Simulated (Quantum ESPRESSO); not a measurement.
# Angle-resolved view of monolayer MgCl2, strain -4 %

Wanted: the bands by layer, the work function or ionisation potential, and valence spectra of monolayer MgCl2, strain -4 %.

Calculated with Quantum ESPRESSO 7.5; DFT, PBEsol, plane waves, ultrasoft GBRV pseudopotentials, scalar-relativistic.

## (1) The structure

The cell holds 3 atoms: 2 Cl and 1 Mg. Its edges and angles: a = 3.776 Å, b = 3.776 Å, c = 17.662 Å, α = 90.0°, β = 90.0°, γ = 90.0°. It derives from MgCl2. How the cell was made: sheets cut from a layered crystal; 1 sheet; biaxial strain (%): -4. Regions: L1, 1 atom (1 Cl); L2, 1 atom (1 Mg); L3, 1 atom (1 Cl). Vacuum lies along c.

## (2) Relaxing the atoms

The cut or typed positions aren't at rest, and spectra shift with geometry, so the relaxation comes first. A dispersion term is on.

relax.in reads:

```
&control
  calculation = 'relax'
  prefix = 'pes'
  outdir = './tmp'
  pseudo_dir = './pp'
  tprnfor = .true.
  nstep = 45
  forc_conv_thr = 0.00117
/
&system
  ibrav = 0
  nat = 3
  ntyp = 2
  ecutwfc = 40.0
  ecutrho = 200.0
  occupations = 'smearing'
  nbnd = 20
  smearing = 'fd'
  degauss = 0.00147
  vdw_corr = 'dft-d3'
  dftd3_version = 4
/
&electrons
  conv_thr = 1.8e-08
  mixing_beta = 0.3
  electron_maxstep = 120
  mixing_mode = 'local-TF'
/
&ions
/
ATOMIC_SPECIES
Cl 35.4500 cl_pbesol_v1.4.uspp.F.UPF
Mg 24.3050 mg_pbesol_v1.4.uspp.F.UPF
CELL_PARAMETERS angstrom
 3.776143680 0.000000000 0.000000000
 0.000000000 3.776143680 0.000000000
 0.000000000 0.000000000 17.661942905
ATOMIC_POSITIONS crystal
Cl 0.000000000 0.500000000 0.575358156
Mg 0.500000000 0.500000000 0.500000000
Cl 0.500000000 0.000000000 0.424641844
K_POINTS automatic
6 6 1 0 0 0
```

The run is started by

```bash
> OMP_NUM_THREADS=1 mpirun -n 4 pw.x -nk 4 -in relax.in > relax.out
```

What it wrote:

```text
Program PWSCF v.7.5 starts

     This program is part of the open-source Quantum ESPRESSO suite
     for quantum simulation of materials; please cite
         "P. Giannozzi et al., J. Phys.:Condens. Matter 21 395502 (2009);
         "P. Giannozzi et al., J. Phys.:Condens. Matter 29 465901 (2017);
         "P. Giannozzi et al., J. Chem. Phys. 152 154105 (2020);
          URL
     in publications or presentations arising from this work. More details at

     Parallel version (MPI & OpenMP), running on       4 processor cores
     Number of MPI processes:                 4
     Threads/MPI process:                     1

     MPI processes distributed on     1 nodes
     103835 MiB available memory on the printing compute node when the environment starts

     Current dimensions of program PWSCF are:
     Max number of different atomic species (ntypx) = 10
     Max number of k-points (npk) =  40000
     Max angular momentum in pseudopotentials (lmaxx) =  4
     Message from routine setup:
     using ibrav=0 with symmetry is DISCOURAGED, use correct ibrav instead

     K-points division:     npool     =       4
     Subspace diagonalization in iterative solution of the eigenvalue problem:
     a serial algorithm will be used

     G-vector sticks info
     --------------------
     sticks:   dense  smooth     PW     G-vecs:    dense   smooth      PW
     Sum         805     657    193                80995    58175    9593

     Using Slab Decomposition

     bravais-lattice index     =            0
     lattice parameter (alat)  =       7.1359  a.u.
     unit-cell volume          =    1699.5428 (a.u.)^3
     number of atoms/cell      =            3
     number of atomic types    =            2
     number of electrons       =        24.00
     number of Kohn-Sham states=           20
     kinetic-energy cutoff     =      40.0000  Ry
     charge density cutoff     =     200.0000  Ry
     scf convergence threshold =      1.8E-08
     mixing beta               =       0.3000
     number of iterations used =            8  local-TF  mixing
     energy convergence thresh.=      1.0E-04
     force convergence thresh. =      1.2E-03
     Exchange-correlation= SLA  PW   PSX  PSC
                           (   1   4  10   8   0   0   0)
     nstep                     =           45

     celldm(1)=   7.135877  celldm(2)=   0.000000  celldm(3)=   0.000000
     celldm(4)=   0.000000  celldm(5)=   0.000000  celldm(6)=   0.000000

     crystal axes: (cart. coord. in units of alat)
               a(1) = (   1.000000   0.000000   0.000000 )
               a(2) = (   0.000000   1.000000   0.000000 )
               a(3) = (   0.000000   0.000000   4.677243 )

     reciprocal axes: (cart. coord. in units 2 pi/alat)
               b(1) = (  1.000000  0.000000  0.000000 )
               b(2) = (  0.000000  1.000000  0.000000 )
               b(3) = (  0.000000  0.000000  0.213801 )

     PseudoPot. # 1 for Cl read from file:
     ./pp/cl_pbesol_v1.4.uspp.F.UPF
     Pseudo is Ultrasoft + core correction, Zval =  7.0
     Generated by new atomic code, or converted to UPF format
     Using radial grid of  909 points,  6 beta functions with:
                l(1) =   0
                l(2) =   0
                l(3) =   1
                l(4) =   1
                l(5) =   2
                l(6) =   2
     Q(r) pseudized with  8 coefficients,  rinner =    1.300   1.300   1.300
                                                       1.300   1.300

     PseudoPot. # 2 for Mg read from file:
     ./pp/mg_pbesol_v1.4.uspp.F.UPF
     Pseudo is Ultrasoft, Zval = 10.0
     Generated by new atomic code, or converted to UPF format
     Using radial grid of  821 points,  7 beta functions with:
                l(1) =   0
                l(2) =   0
                l(3) =   0
                l(4) =   1
                l(5) =   1
                l(6) =   2
                l(7) =   2
     Q(r) pseudized with  8 coefficients,  rinner =    1.200   1.200   1.200
                                                       1.200   1.200

     atomic species   valence    mass     pseudopotential
     Cl                7.00    35.45000     Cl( 1.00)
     Mg               10.00    24.30500     Mg( 1.00)

      8 Sym. Ops. (no inversion) found

   Cartesian axes

     site n.     atom                  positions (alat units)
         1        Cl     tau(   1) = (   0.0000000   0.5000000   2.6910901  )
         2        Mg     tau(   2) = (   0.5000000   0.5000000   2.3386217  )
         3        Cl     tau(   3) = (   0.5000000   0.0000000   1.9861532  )

     --------------------------------------------
     DFT-D3 Dispersion Correction (3-body terms):
     --------------------------------------------
       Reference C6 values for interpolation:

         atom   Coordination number   C6
         Mg         0.000          1366.75
         Mg         0.963           902.54
         Mg         1.950           351.12
         Cl         0.000           184.69
         Cl         0.997           180.80

       Values used:

         atom   Coordination number  R0_AB[au]  C6      C8
         Cl         2.073            2.933    180.80   7543.50
         Mg         4.553            3.292    351.12  31436.69
         Cl         2.073            2.933    180.80   7543.50

         Molecular C6 ( Ry / a.u.^6 ) =      2019.56

     number of k points=    10  Fermi-Dirac smearing, width (Ry)=  0.0015
                       cart. coord. in units 2pi/alat
        k(    1) = (   0.0000000   0.0000000   0.0000000), wk =   0.0555556
        k(    2) = (   0.0000000   0.1666667   0.0000000), wk =   0.2222222
        k(    3) = (   0.0000000   0.3333333   0.0000000), wk =   0.2222222
        k(    4) = (   0.0000000  -0.5000000   0.0000000), wk =   0.1111111
        k(    5) = (   0.1666667   0.1666667   0.0000000), wk =   0.2222222
        k(    6) = (   0.1666667   0.3333333   0.0000000), wk =   0.4444444
        k(    7) = (   0.1666667  -0.5000000   0.0000000), wk =   0.2222222
        k(    8) = (   0.3333333   0.3333333   0.0000000), wk =   0.2222222
        k(    9) = (   0.3333333  -0.5000000   0.0000000), wk =   0.2222222
        k(   10) = (  -0.5000000  -0.5000000   0.0000000), wk =   0.0555556

     Dense  grid:    80995 G-vectors     FFT dimensions: (  36,  36, 160)

     Smooth grid:    58175 G-vectors     FFT dimensions: (  30,  30, 135)

     Estimated max dynamical RAM per process >     133.40 MB

     Estimated total dynamical RAM >     474.28 MB

     Initial potential from superposition of free atoms

[...]
atom    2 type  2   force =     0.00000000    0.00000000    0.00000000
     atom    3 type  1   force =     0.00000000    0.00000000   -0.00277051

     Total force =     0.003918     Total SCF correction =     0.000025
     Energy error            =      3.1E-04 Ry
     Gradient error          =      2.8E-03 Ry/Bohr

     number of scf cycles    =   5
     number of bfgs steps    =   4

     energy             old  =    -191.9285350382 Ry
     energy             new  =    -191.9288467053 Ry

     CASE: energy            _new < energy            _old

     new trust radius        =       0.0220898920 bohr
     new conv_thr            =       0.0000000004 Ry

ATOMIC_POSITIONS (crystal)
Cl               0.0000000000        0.5000000000        0.5784650428
Mg               0.5000000000        0.5000000000        0.5000000000
Cl               0.5000000000        0.0000000000        0.4215349572

     XML data file
     NEW-OLD atomic charge density approx. for the potential

[...]
per-process dynamical memory:    71.7 Mb

     Self-consistent Calculation

[...]
total energy              =    -191.92890895 Ry
[...]
iteration #  4     ecut=    40.00 Ry     beta= 0.30
     Davidson diagonalization with overlap
     ethr =  8.45E-09,  avg # of iterations =  3.8

[...]
total cpu time spent up to now is      176.4 secs

     total energy              =    -191.92890861 Ry
     estimated scf accuracy    <       0.00000121 Ry

     iteration #  5     ecut=    40.00 Ry     beta= 0.30
     Davidson diagonalization with overlap
     ethr =  5.03E-09,  avg # of iterations =  2.0

     negative rho (up, down):  2.950E-02 0.000E+00

     total cpu time spent up to now is      179.8 secs

     total energy              =    -191.92890870 Ry
     estimated scf accuracy    <       0.00000045 Ry

     iteration #  6     ecut=    40.00 Ry     beta= 0.30
     Davidson diagonalization with overlap
     ethr =  1.86E-09,  avg # of iterations =  1.1

     negative rho (up, down):  2.947E-02 0.000E+00

     total cpu time spent up to now is      182.8 secs

     total energy              =    -191.92890862 Ry
     estimated scf accuracy    <       0.00000022 Ry

     iteration #  7     ecut=    40.00 Ry     beta= 0.30
     Davidson diagonalization with overlap
     ethr =  9.17E-10,  avg # of iterations =  2.1

     negative rho (up, down):  2.947E-02 0.000E+00

     total cpu time spent up to now is      186.1 secs

     total energy              =    -191.92890866 Ry
     estimated scf accuracy    <       0.00000002 Ry

     iteration #  8     ecut=    40.00 Ry     beta= 0.30
     Davidson diagonalization with overlap
     ethr =  1.00E-10,  avg # of iterations =  1.7

     negative rho (up, down):  2.944E-02 0.000E+00

     total cpu time spent up to now is      189.5 secs

     total energy              =    -191.92890866 Ry
     estimated scf accuracy    <       0.00000002 Ry

     iteration #  9     ecut=    40.00 Ry     beta= 0.30
     Davidson diagonalization with overlap
     ethr =  8.17E-11,  avg # of iterations =  2.0

     negative rho (up, down):  2.944E-02 0.000E+00

     total cpu time spent up to now is      192.8 secs

     total energy              =    -191.92890866 Ry
     estimated scf accuracy    <          2.6E-09 Ry

     iteration # 10     ecut=    40.00 Ry     beta= 0.30
     Davidson diagonalization with overlap
     ethr =  1.10E-11,  avg # of iterations =  1.0

     negative rho (up, down):  2.944E-02 0.000E+00

     total cpu time spent up to now is      195.8 secs

     total energy              =    -191.92890865 Ry
     estimated scf accuracy    <          2.9E-09 Ry

     iteration # 11     ecut=    40.00 Ry     beta= 0.30
     Davidson diagonalization with overlap
     ethr =  1.10E-11,  avg # of iterations =  2.0

     negative rho (up, down):  2.944E-02 0.000E+00

     total cpu time spent up to now is      197.8 secs

     End of self-consistent calculation

          k = 0.0000 0.0000 0.0000 (  7227 PWs)   bands (ev):

[...]
k = 0.0000 0.1667 0.0000 (  7253 PWs)   bands (ev):

[...]
k = 0.0000 0.3333 0.0000 (  7278 PWs)   bands (ev):

[...]
3.9646   4.3059   5.0122   5.2276

          k = 0.0000-0.5000 0.0000 (  7302 PWs)   bands (ev):

[...]
4.1751   4.9627   4.9702   5.0421

          k = 0.1667 0.1667 0.0000 (  7250 PWs)   bands (ev):

[...]
3.8541   4.1845   4.5181   5.1340

          k = 0.1667 0.3333 0.0000 (  7251 PWs)   bands (ev):

[...]
4.0561   4.3867   4.8164   5.0712

          k = 0.1667-0.5000 0.0000 (  7276 PWs)   bands (ev):

   -78.3340 -45.3055 -45.2995 -45.2970 -18.1297 -18.0806  -8.2026  -7.1336
    -6.7349  -6.3562  -6.0912  -5.5805   2.2797   2.6007   3.0054   3.8264
     4.2544   5.0683   5.1714   5.3169

          k = 0.3333 0.3333 0.0000 (  7264 PWs)   bands (ev):

   -78.3339 -45.3054 -45.2986 -45.2986 -18.1183 -18.0173  -7.9865  -7.2518
    -6.8448  -6.3753  -6.2894  -5.8048   1.9197   2.1740   3.2001   4.0671
     4.1381   4.7391   5.5641   5.7124

          k = 0.3333-0.5000 0.0000 (  7252 PWs)   bands (ev):

   -78.3339 -45.3053 -45.2994 -45.2985 -18.0354 -18.0183  -8.1664  -7.2259
    -6.8965  -6.3765  -6.3279  -5.9018   1.7768   1.8082   3.0381   3.8841
     5.2778   5.6249   5.7794   6.1009

          k =-0.5000-0.5000 0.0000 (  7324 PWs)   bands (ev):

   -78.3339 -45.3052 -45.2993 -45.2993 -17.9865 -17.9865  -8.2509  -7.3071
    -6.8195  -6.4060  -6.4060  -6.0306   1.4059   1.4059   3.0003   3.8694
     6.0706   6.6489   6.6641   6.6641

     the Fermi energy is    -3.8107 ev

!    total energy              =    -191.92890866 Ry
     estimated scf accuracy    <          2.3E-10 Ry
     smearing contrib. (-TS)   =       0.00000000 Ry
     internal energy E=F+TS    =    -191.92890866 Ry

     The total energy is F=E-TS. E is the sum of the following terms:
     one-electron contribution =    -600.67032803 Ry
     hartree contribution      =     297.74627861 Ry
     xc contribution           =     -35.39884996 Ry
     ewald contribution        =     146.41522383 Ry
     DFT-D3 Dispersion         =      -0.02123311 Ry

     convergence has been achieved in  11 iterations

     negative rho (up, down):  2.944E-02 0.000E+00

     Forces acting on atoms (cartesian axes, Ry/au):

     atom    1 type  1   force =     0.00000000    0.00000000    0.00003542
     atom    2 type  2   force =     0.00000000    0.00000000    0.00000000
     atom    3 type  1   force =     0.00000000    0.00000000   -0.00003542

     Total force =     0.000050     Total SCF correction =     0.000045
     SCF correction compared to forces is large: reduce conv_thr to get better values
     Energy error            =      6.2E-05 Ry
     Gradient error          =      3.5E-05 Ry/Bohr

     bfgs converged in   6 scf cycles and   5 bfgs steps
     (criteria: energy <  1.0E-04 Ry, force <  1.2E-03 Ry/Bohr)

     End of BFGS Geometry Optimization

     Final energy             =    -191.9289086569 Ry

     File ./tmp/pes.bfgs deleted, as requested
Begin final coordinates

ATOMIC_POSITIONS (crystal)
Cl               0.0000000000        0.5000000000        0.5784650428
Mg               0.5000000000        0.5000000000        0.5000000000
Cl               0.5000000000        0.0000000000        0.4215349572
End final coordinates

     XML data file, charge density, pseudopotentials, collected wavefunctions

     Called by init_run:

     Called by electrons:

     Called by c_bands:

     Called by *egterg:

     Called by h_psi:
                                        0.00s GPU  (     673 calls)

     General routines

     Parallel routines

=------------------------------------------------------------------------------=
   JOB DONE.
=------------------------------------------------------------------------------=
```

Wall time 3.3 min (4 MPI ranks of Intel Xeon at 2.50GHz (Skylake/Cascade Lake), shared host); 13 min of CPU time.

Step by step:

```csv
step,energy less that of the first step (eV),largest force (eV/Å)
1,0.0000,0.3371
2,-0.0044,0.2934
3,-0.0085,0.2464
4,-0.0133,0.1759
5,-0.0176,0.0712
6,-0.0184,0.0009
```

The atoms that moved most (Å):

```csv
atom,dx,dy,dz,length
Cl1,0.000,0.000,0.055,0.055
Cl3,0.000,0.000,-0.055,0.055
```

The relaxed structure:

```cif
data_structure
_symmetry_space_group_name_H-M 'P 1'
_symmetry_Int_Tables_number 1
_cell_length_a 3.7761
_cell_length_b 3.7761
_cell_length_c 17.6619
_cell_angle_alpha 90.000
_cell_angle_beta 90.000
_cell_angle_gamma 90.000
_cell_volume 251.85
loop_
_atom_site_label
_atom_site_type_symbol
_atom_site_fract_x
_atom_site_fract_y
_atom_site_fract_z
_atom_site_occupancy
Cl1 Cl 0.00000 0.50000 0.57847 1
Mg2 Mg 0.50000 0.50000 0.50000 1
Cl3 Cl 0.50000 0.00000 0.42153 1
```

This step gave:

| Item | Value |
| --- | --- |
| free energy | -2611.3258 eV |
| Fermi energy | -3.811 eV |
| gap on the k-mesh | 5.300 eV |

The relaxation ends 6.1 meV an atom lower, with a largest force of 9.1e-4 eV/Å.

(Part 1 of 5 ends here.)

[Logs are printed without paths, hosts, clocks, repeated set-up lines and the standing remarks that a program may print on its own settings, such as how far it seeks lower states.]

[Hosts, paths, dates, database ids (printed as entryN), source tags and the programs' standing remarks are cut or masked in the printed files.]

[Maps of the electrostatic potential energy from the unnamed code leave out the sawtooth potential of an applied field or a dipole correction, so their vacuum need not be flat; work functions include it.]
